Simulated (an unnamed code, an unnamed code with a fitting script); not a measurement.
An input for the unnamed code (AlP (F-43m)):

```yaml
crystal:
  lattice:
    - [0.0, 2.7170579031, 2.7170579031]
    - [2.7170579031, 0.0, 2.7170579031]
    - [2.7170579031, 2.7170579031, 0.0]
  atoms:
    - { symbol: Al, position: [0.0, 0.0, 0.0] }
    - { symbol: P, position: [0.25, 0.25, 0.25] }
kpoints:
  mp_grid: { grid: [5, 5, 5] }
hamiltonian:
  xc: lda
  pseudopotentials: { kind: nc, xc_functional: pbe }
scf:
  occupations: { method: fixed }
  lower_state_search: "off"
  convergence: { dr2_threshold: 1.0e-09 }
output:
  rpa_energy:
    ecut_chi_ladder: [156, 182, 208, 234, 260]
    long_wavelength: optical_limit
    n_empty_bands: 135
basis:
  ecutwfc: 598.650497
  xc_grid: 3
```

The database entry behind the starting cell differs from later determinations by our own check (0.1 to 0.3 % short, probably kX units), so it need not match the best structure at ambient conditions.

```sh
dft run input.yaml --threads 8 --pin off --max-ram 18432MiB --backend cpu --events-out ev --progress --plain --runs-dir out
```

Q: Estimate wall time and host memory on 8 threads of Arm Neoverse V1, shared host.

It took 22 s; on shared hardware allow 11 s to 45 s. Peak host memory was 0.76 GiB.

[Paths, hosts, dates, memory and timing lines, banners, echoed tables and standing remarks are left out of the program output.]

[Logs are printed without paths, hosts, clocks, repeated set-up lines and the standing remarks that a program may print on its own settings, such as how far it seeks lower states.]

[Runs of the session that timed out or met a known fault of the program may be left out.]

[Hosts, paths, dates, database ids (printed as entryN), source tags and the programs' standing remarks are cut or masked in the printed files.]
